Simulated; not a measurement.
**O_i (6-fold void) in In6TeO12 (R-3), charge −1**

Aim: the structure, spin and electronic states of O_i (6-fold void) in In6TeO12 (R-3) with charge −1. The model is a cell of 57 host atoms with 1 O put in.

Calculated with an electronic-structure code; plane-wave PAW DFT, LDA and r2SCAN; relaxation and single points of a defect supercell at fixed charge in a uniform background.

Most raw output is cut from this account.

## (1) The structure

The cell holds 58 atoms: 18 In, 3 Te and 37 O. Cell: a = 9.389 Å, b = 9.389 Å, c = 8.938 Å, α = 90.0°, β = 90.0°, γ = 120.0°. It derives from In6TeO12 (space group R-3). Nearest the centre at fractional (0.000, 1.000, 0.500): O58 at 0.00 Å, O39 at 2.18 Å, O49 at 2.18 Å, O40 at 2.18 Å, O36 at 2.18 Å, O55 at 2.18 Å, O33 at 2.18 Å, In13 at 2.56 Å. The cell carries charge −1.

The host's dielectric constants go in as inputs: (4.84, 4.84, 4.75) for the electrons alone, (15.58, 15.58, 14.15) with the ions, computed on the host (DFPT, LDA).

The cell's shortest repeat is 8.9 Å.

Spin is on, and the cell's moment is fixed at 1 μB.

## (2) Geometry, LDA

Random displacements of about 0.05 Å break the site symmetry at the start, so that the relaxation can reach a distorted minimum if there is one. Forces are taken at the zone centre alone. The cell holds 1 electron more than the neutral one, with a uniform background that keeps it neutral on the whole. The electron count is odd, so at least one spin is unpaired; this run locks the moment at 1 μB.

Contents of qm1_M1.relax/input.yaml:

```yaml
crystal:
  lattice:
    - [9.38912535, 0.0, 0.0]
    - [-4.69456267, 8.13122107, 0.0]
    - [0.0, 0.0, 8.93815387]
  atoms:
    - { symbol: In, position: [0.08186484, 0.45211137, 0.31128852] }
    - { symbol: In, position: [0.41519817, 0.11877803, 0.97795518] }
    - { symbol: In, position: [0.7485315, 0.7854447, 0.64462185] }
    - { symbol: In, position: [0.2514685, 0.2145553, 0.35537815] }
    - { symbol: In, position: [0.58480183, 0.88122197, 0.02204482] }
    - { symbol: In, position: [0.91813516, 0.54788863, 0.68871148] }
    - { symbol: In, position: [0.29642014, 0.41519817, 0.02204482] }
    - { symbol: In, position: [0.62975347, 0.08186484, 0.68871148] }
    - { symbol: In, position: [0.9630868, 0.7485315, 0.35537815] }
    - { symbol: In, position: [0.0369132, 0.2514685, 0.64462185] }
    - { symbol: In, position: [0.37024653, 0.91813516, 0.31128852] }
    - { symbol: In, position: [0.70357986, 0.58480183, 0.97795518] }
    - { symbol: In, position: [0.2145553, 0.9630868, 0.64462185] }
    - { symbol: In, position: [0.54788863, 0.62975347, 0.31128852] }
    - { symbol: In, position: [0.88122197, 0.29642014, 0.97795518] }
    - { symbol: In, position: [0.11877803, 0.70357986, 0.02204482] }
    - { symbol: In, position: [0.45211137, 0.37024653, 0.68871148] }
    - { symbol: In, position: [0.7854447, 0.0369132, 0.35537815] }
    - { symbol: Te, position: [0.0, 0.0, 0.0] }
    - { symbol: Te, position: [0.33333333, 0.66666667, 0.66666667] }
    - { symbol: Te, position: [0.66666667, 0.33333333, 0.33333333] }
    - { symbol: O, position: [0.30300262, 0.47972085, 0.78256286] }
    - { symbol: O, position: [0.63633595, 0.14638752, 0.44922953] }
    - { symbol: O, position: [0.96966929, 0.81305419, 0.1158962] }
    - { symbol: O, position: [0.14638752, 0.51005157, 0.55077047] }
    - { symbol: O, position: [0.47972085, 0.17671823, 0.21743714] }
    - { symbol: O, position: [0.81305419, 0.8433849, 0.8841038] }
    - { symbol: O, position: [0.17671823, 0.69699738, 0.78256286] }
    - { symbol: O, position: [0.51005157, 0.36366405, 0.44922953] }
    - { symbol: O, position: [0.8433849, 0.03033071, 0.1158962] }
    - { symbol: O, position: [0.31028737, 0.44558428, 0.27001984] }
    - { symbol: O, position: [0.6436207, 0.11225095, 0.93668651] }
    - { symbol: O, position: [0.97695404, 0.77891761, 0.60335318] }
    - { symbol: O, position: [0.11225095, 0.46863024, 0.06331349] }
    - { symbol: O, position: [0.44558428, 0.13529691, 0.72998016] }
    - { symbol: O, position: [0.77891761, 0.80196357, 0.39664682] }
    - { symbol: O, position: [0.13529691, 0.68971263, 0.27001984] }
    - { symbol: O, position: [0.46863024, 0.3563793, 0.93668651] }
    - { symbol: O, position: [0.80196357, 0.02304596, 0.60335318] }
    - { symbol: O, position: [0.22108239, 0.19803643, 0.60335318] }
    - { symbol: O, position: [0.55441572, 0.86470309, 0.27001984] }
    - { symbol: O, position: [0.88774905, 0.53136976, 0.93668651] }
    - { symbol: O, position: [0.18694581, 0.1566151, 0.1158962] }
    - { symbol: O, position: [0.52027915, 0.82328177, 0.78256286] }
    - { symbol: O, position: [0.85361248, 0.48994843, 0.44922953] }
    - { symbol: O, position: [0.1566151, 0.96966929, 0.8841038] }
    - { symbol: O, position: [0.48994843, 0.63633595, 0.55077047] }
    - { symbol: O, position: [0.82328177, 0.30300262, 0.21743714] }
    - { symbol: O, position: [0.19803643, 0.97695404, 0.39664682] }
    - { symbol: O, position: [0.53136976, 0.6436207, 0.06331349] }
    - { symbol: O, position: [0.86470309, 0.31028737, 0.72998016] }
    - { symbol: O, position: [0.03033071, 0.18694581, 0.8841038] }
    - { symbol: O, position: [0.36366405, 0.85361248, 0.55077047] }
    - { symbol: O, position: [0.69699738, 0.52027915, 0.21743714] }
    - { symbol: O, position: [0.02304596, 0.22108239, 0.39664682] }
    - { symbol: O, position: [0.3563793, 0.88774905, 0.06331349] }
    - { symbol: O, position: [0.68971263, 0.55441572, 0.72998016] }
    - { symbol: O, position: [0.0, 1.0, 0.5] }
  host:
    repeats: [1, 1, 1]
    atoms:
      - { symbol: In, position: [0.08186484, 0.45211137, 0.31128852] }
      - { symbol: In, position: [0.41519817, 0.11877803, 0.97795518] }
      # ... 55 more atoms of the perfect host
total_charge: -1
basis:
  ecutwfc: 420
  xc_grid: 2
hamiltonian:
  xc: lda
kpoints:
  mp_grid: { grid: [1, 1, 1] }
magnetization:
  spin_polarized: true
  initial_magnetization: 1
  spin_locking: { lock_magnetization: hard }
scf:
  occupations: { method: fixed }
  max_iter: 80
output:
  forces: true
  charged_corrections:
    epsilon: [4.84, 4.84, 4.75]
    static_epsilon: [15.58, 15.58, 14.15]
    defect_position: [0.0, 1.0, 0.5]
relax:
  f_tol: 0.02
  max_steps: 80
  random_displacement: { amplitude: 0.05, seed: 9543 }
checkpoint:
  write: "../qm1_M1.relax.run"
  compress: false
  write_wavefunctions: true
  write_every: 100000
```

Started as:

```bash
$ dft run input.yaml --threads 4 --pin off --max-ram 6594MiB --backend cpu --events-out ev --progress --plain --runs-dir out
```

Run time: 82 s. Hardware: 4 threads of Arm Neoverse V2, shared host; peak memory 1.3 GiB.

The run stopped without converging, so none of its numbers is a property of the system.

The program's message: “Error: did not converge after 80 iterations: dr2 = 1.75e0 (threshold 3.31e-5), under the density mixer `msr1`, which `scf.mixing.algorithm: auto` chose by the deck's other keys (type `scf.mixing.algor …”

## (3) Relaxing the atoms

The mend: a small smearing, so that levels that cross can share an electron.

qm1_M1.relax_smeared/input.yaml, as its differences from qm1_M1.relax/input.yaml of step 2:

```diff
@@ -83,3 +83,3 @@
 scf:
-  occupations: { method: fixed }
+  occupations: { method: fermi_dirac, width: 0.01 }
   max_iter: 80
@@ -96,3 +96,3 @@
 checkpoint:
-  write: "../qm1_M1.relax.run"
+  write: "../qm1_M1.relax_smeared.run"
   compress: false
```

Run time: 2.4 min. Hardware: 4 threads; peak memory 1.5 GiB.

The steps of the relaxation:

```csv
step,energy less that of the first step (eV),largest force component (eV/Å)
1,0.0000,2.1240
2,-1.2795,0.7291
3,-1.8163,0.6857
4,-1.9917,0.7932
5,-2.2337,0.7928
6,-2.4844,0.6610
7,-2.6816,0.4525
8,-2.8078,0.2414
9,-2.8805,0.2751
10,-2.8339,0.6336
11,-2.8909,0.2030
12,-2.8941,0.1410
13,-2.9004,0.1538
14,-2.9047,0.0278
15,-2.9053,0.0135
```

Relaxation step 10 was tried and not accepted.

The atoms that moved most (Å, from the sites as typed, ahead of the random displacement, the mean shift of all atoms taken out):

```csv
atom,dx,dy,dz,length
O58,-0.254,0.110,1.225,1.256
O39,-0.389,-0.238,-0.210,0.503
O40,0.139,0.289,-0.176,0.366
O33,0.224,-0.203,-0.146,0.336
In13,-0.229,0.119,-0.073,0.269
O29,0.079,0.243,-0.079,0.267
O45,0.169,-0.148,-0.080,0.239
O23,-0.208,-0.048,-0.056,0.221
```

The largest force component ends at 0.0135 eV/Å, within the tolerance of 0.02 eV/Å. The energy fell by 2.91 eV, counted from the randomly displaced start.

Neighbours of O58 at the end:

```csv
atom,distance (Å)
In10,2.049
In3,2.069
O39,2.171
In13,2.231
O40,2.408
O33,2.519
O52,2.733
O27,2.755
O55,2.804
```

## (4) Single point

This run also reports how far each state near the gap is spread, and the spin density at the nuclei.

Contents of qm1_M1.point/input.yaml:

```yaml
crystal:
  checkpoint: "../qm1_M1.relax_smeared.run"
  host: checkpoint
total_charge: -1
basis:
  ecutwfc: 420
  xc_grid: 2
hamiltonian:
  xc: lda
kpoints:
  mp_grid: { grid: [1, 1, 1] }
magnetization:
  spin_polarized: true
  initial_magnetization: 1
  spin_locking: { lock_magnetization: hard }
scf:
  occupations: { method: fermi_dirac, width: 0.01 }
  max_iter: 80
output:
  forces: true
  eigenvalues: true
  charged_corrections:
    epsilon: [4.84, 4.84, 4.75]
    static_epsilon: [15.58, 15.58, 14.15]
    defect_position: [0.0, 1.0, 0.5]
  eigenstates: { localisation: true }
  populations: true
  efg: {}
checkpoint:
  write: "../qm1_M1.point.run"
  compress: false
  write_wavefunctions: false
  write_every: 100000
```

The job ended after 24 s (4 threads; peak memory 1.4 GiB; 89 s of CPU time).

From eigenstates.tsv, first k-point; energies on the run's zero. The participation number counts the atoms that a state is spread over, of 58; bands count from 0.

```csv
spin,band,energy (eV),occupation,participation,largest share on,share
down,246,9.220,1.00,26.9,O22,0.08
down,247,9.245,1.00,24.3,O34,0.09
down,248,9.265,1.00,27.8,O38,0.05
down,249,9.391,1.00,25.6,O50,0.06
down,250,9.744,1.00,4.8,O58,0.41
down,251,9.878,1.00,2.8,O58,0.59
down,252,10.617,0.00,3.5,O58,0.42
down,253,10.842,0.00,56.0,Te19,0.03
down,254,13.312,0.00,15.3,Te19,0.16
down,255,13.592,0.00,15.7,Te21,0.16
down,256,14.150,0.00,29.1,Te20,0.09
up,247,9.235,1.00,25.1,O34,0.08
up,248,9.245,1.00,28.3,O38,0.06
up,249,9.370,1.00,25.0,O50,0.07
up,250,9.504,1.00,4.1,O58,0.47
up,251,9.596,1.00,5.7,O58,0.38
up,252,9.726,1.00,5.0,O58,0.35
up,253,10.831,0.00,55.8,Te19,0.03
up,254,13.307,0.00,15.3,Te19,0.16
up,255,13.584,0.00,15.6,Te21,0.16
up,256,14.144,0.00,29.2,Te20,0.09
up,257,14.356,0.00,45.4,In11,0.04
```

Under LDA at the zone centre alone, the highest filled state is spin down, spread over 3 of 58 atoms, and the lowest empty one, 0.74 eV above it, is spin down, spread over 4 of 58 atoms.

Löwdin populations of the atoms near the centre, and their excess over far atoms of the same element, which can also hold differences between inequivalent host sites (the log counts sites from 0):

```csv
atom,distance from the centre (Å),electrons,excess
O58,1.26,6.601,-0.147
O49,2.18,6.717,-0.031
O55,2.20,6.716,-0.032
O36,2.20,6.716,-0.033
In13,2.32,11.864,-0.018
O33,2.39,6.717,-0.031
O40,2.42,6.702,-0.046
In3,2.44,11.860,-0.021
```

The largest moments in the atoms' spheres: O58 0.45, O39 0.32, O40 0.06, O33 0.02, O46 0.02, O23 0.02 μB.

Isotropic hyperfine couplings from the contact spin densities (Fermi contact term with core polarisation, no dipolar part), the largest:

```csv
atom,isotope,distance from the centre (Å),contact spin density (e/Å³),A (MHz)
In3,115In,2.44,-0.961,-140.3
In10,115In,2.58,-0.476,-69.5
In13,115In,2.32,-0.468,-68.3
In18,115In,2.59,-0.399,-58.3
O39,17O,2.46,0.601,-54.0
Te21,125Te,5.63,-0.181,38.1
O58,17O,1.26,0.282,-25.3
In17,115In,4.39,-0.162,-23.6
Te20,125Te,5.62,-0.0937,19.7
In4,115In,2.64,-0.0730,-10.7
```

## (5) Single point, r2SCAN

r2SCAN on the same structure is run to see how far the result rests on the functional, though not on the errors that semilocal functionals share. This run also reports how far each state near the gap is spread, and the spin density at the nuclei.

qm1_M1.r2scan/input.yaml, as its differences from qm1_M1.point/input.yaml of step 4:

```diff
@@ -5,6 +5,6 @@
 basis:
-  ecutwfc: 420
+  ecutwfc: 500
   xc_grid: 2
 hamiltonian:
-  xc: lda
+  xc: r2scan
 kpoints:
@@ -29,3 +29,3 @@
 checkpoint:
-  write: "../qm1_M1.point.run"
+  write: "../qm1_M1.r2scan.run"
   compress: false
```

Elapsed: 47 s, on 4 threads; peak memory 2.1 GiB.

Under r2SCAN at the zone centre alone the largest force component on this structure is 0.27 eV/Å, so it isn't at rest in these settings.

Under r2SCAN at the zone centre alone, the highest filled state is spin down, spread over 5 of 58 atoms, and the lowest empty one, 1.54 eV above it, is spin down, spread over 3 of 58 atoms.

The largest moments in the atoms' spheres: O58 0.51, O39 0.32, O40 0.05, O33 0.02, O46 0.02, O23 0.01 μB.

Contact couplings A = (2/3) μ0 ge μB gN μN ρs / (2S h), for each element's most abundant magnetic isotope:

```csv
atom,isotope,distance from the centre (Å),contact spin density (e/Å³),A (MHz)
In3,115In,2.44,-1.38,-201.5
In13,115In,2.32,-1.04,-151.2
O39,17O,2.46,0.932,-83.7
In10,115In,2.58,-0.494,-72.2
O58,17O,1.26,0.725,-65.1
```

From the caveats of place-levels on the LDA run of this state at the zone centre alone, each cut to its opening words:

- charge −1 (1 μB): how wide its charge is, is not read beside other atoms or cores, and a band state would take no correction
- charge −1 (1 μB): its only k-point is the zone centre, where a defect's energies can be off by tenths of an eV or more
- charge −1 (1 μB): the far atoms show a dipole or second moment of the defect's charge, for which the correction takes or leaves out 0.054 eV: further moments aren't read, and [...]
- charge −1 (1 μB): its displacements don't fall off away from the defect: farther atoms stand 0.034 Å off the host's places
- charge −1 (1 μB): it set out from the moments of a save, which an earlier run chose

## (6) Summary of results

| Property | Result |
| --- | --- |
| charge | −1 |
| total moment | 1.00 μB, locked in the input |
| energy gained in the first finished relaxation of this state as set up | 2.91 eV, from the start as set up |
| largest displacement from the places given at the start (LDA) | 1.26 Å |
| neighbours of O58 (LDA) | In 2.05, In 2.07, O 2.17, In 2.23, O 2.41, O 2.52 Å |
| highest filled state at the first k-point (LDA, zone centre alone) | spin down, spread over 3 of 58 atoms |
| lowest empty state at the first k-point (LDA, zone centre alone) | 0.74 eV above it, spin down, spread over 4 of 58 atoms |
| largest moment in an atom's sphere (LDA, zone centre alone) | 0.45 μB on O58 |
| largest contact hyperfine coupling (LDA, zone centre alone) | -140 MHz (115In, In3) |
| highest filled state at the first k-point (r2SCAN, zone centre alone) | spin down, spread over 5 of 58 atoms |
| lowest empty state at the first k-point (r2SCAN, zone centre alone) | 1.54 eV above it, spin down, spread over 3 of 58 atoms |
| largest moment in an atom's sphere (r2SCAN, zone centre alone) | 0.51 μB on O58 |

At charge −1 the cell relaxes by 2.91 eV from its start (a figure that depends in part on that start) in its first finished relaxation; after the last one (LDA) atoms stand up to 1.26 Å from the places given at the start; at the first k-point (LDA, zone centre alone) the highest filled state is spread over 3 of 58 atoms and the lowest empty one lies 0.74 eV above it. place-levels (LDA) holds charge −1 at 1 μB, and puts (0/−1) at 2.03 eV (no change of the lowest state) and (−1/−2) at 1.08 eV (no change of the lowest state) above the valence top, with a gap of 1.33 eV. The energy fell by 2.905 eV from the randomly displaced start; against the sites as typed, O58 ends farthest off, by 1.26 Å, once the mean shift is taken out. O58 ends 1.26 Å from where it was put, so the defect's name tells the start alone. Fixed occupations did not converge here, and a width of 0.01 eV did. Keep in mind (LDA results): sampling at the zone centre alone can move energies of charged and open-shell states by tenths of an eV or more in cells of this size; the images are only 8.9 Å apart; LDA makes the gap too small and tends to spread out bound carriers; spin–orbit coupling, which can matter with heavy atoms, is left out.

[Logs are printed without paths, hosts, clocks, repeated set-up lines and the standing remarks that a program may print on its own settings, such as how far it seeks lower states.]

[Hosts, paths, dates, database ids (printed as entryN), source tags and the programs' standing remarks are cut or masked in the printed files.]

[A defect's name tells the site on which it was built; relaxed atoms can leave that site.]

[For some hosts the program warned that the k-mesh of the response run may be too coarse for force constants and the static dielectric constant; such warnings are not shown here.]
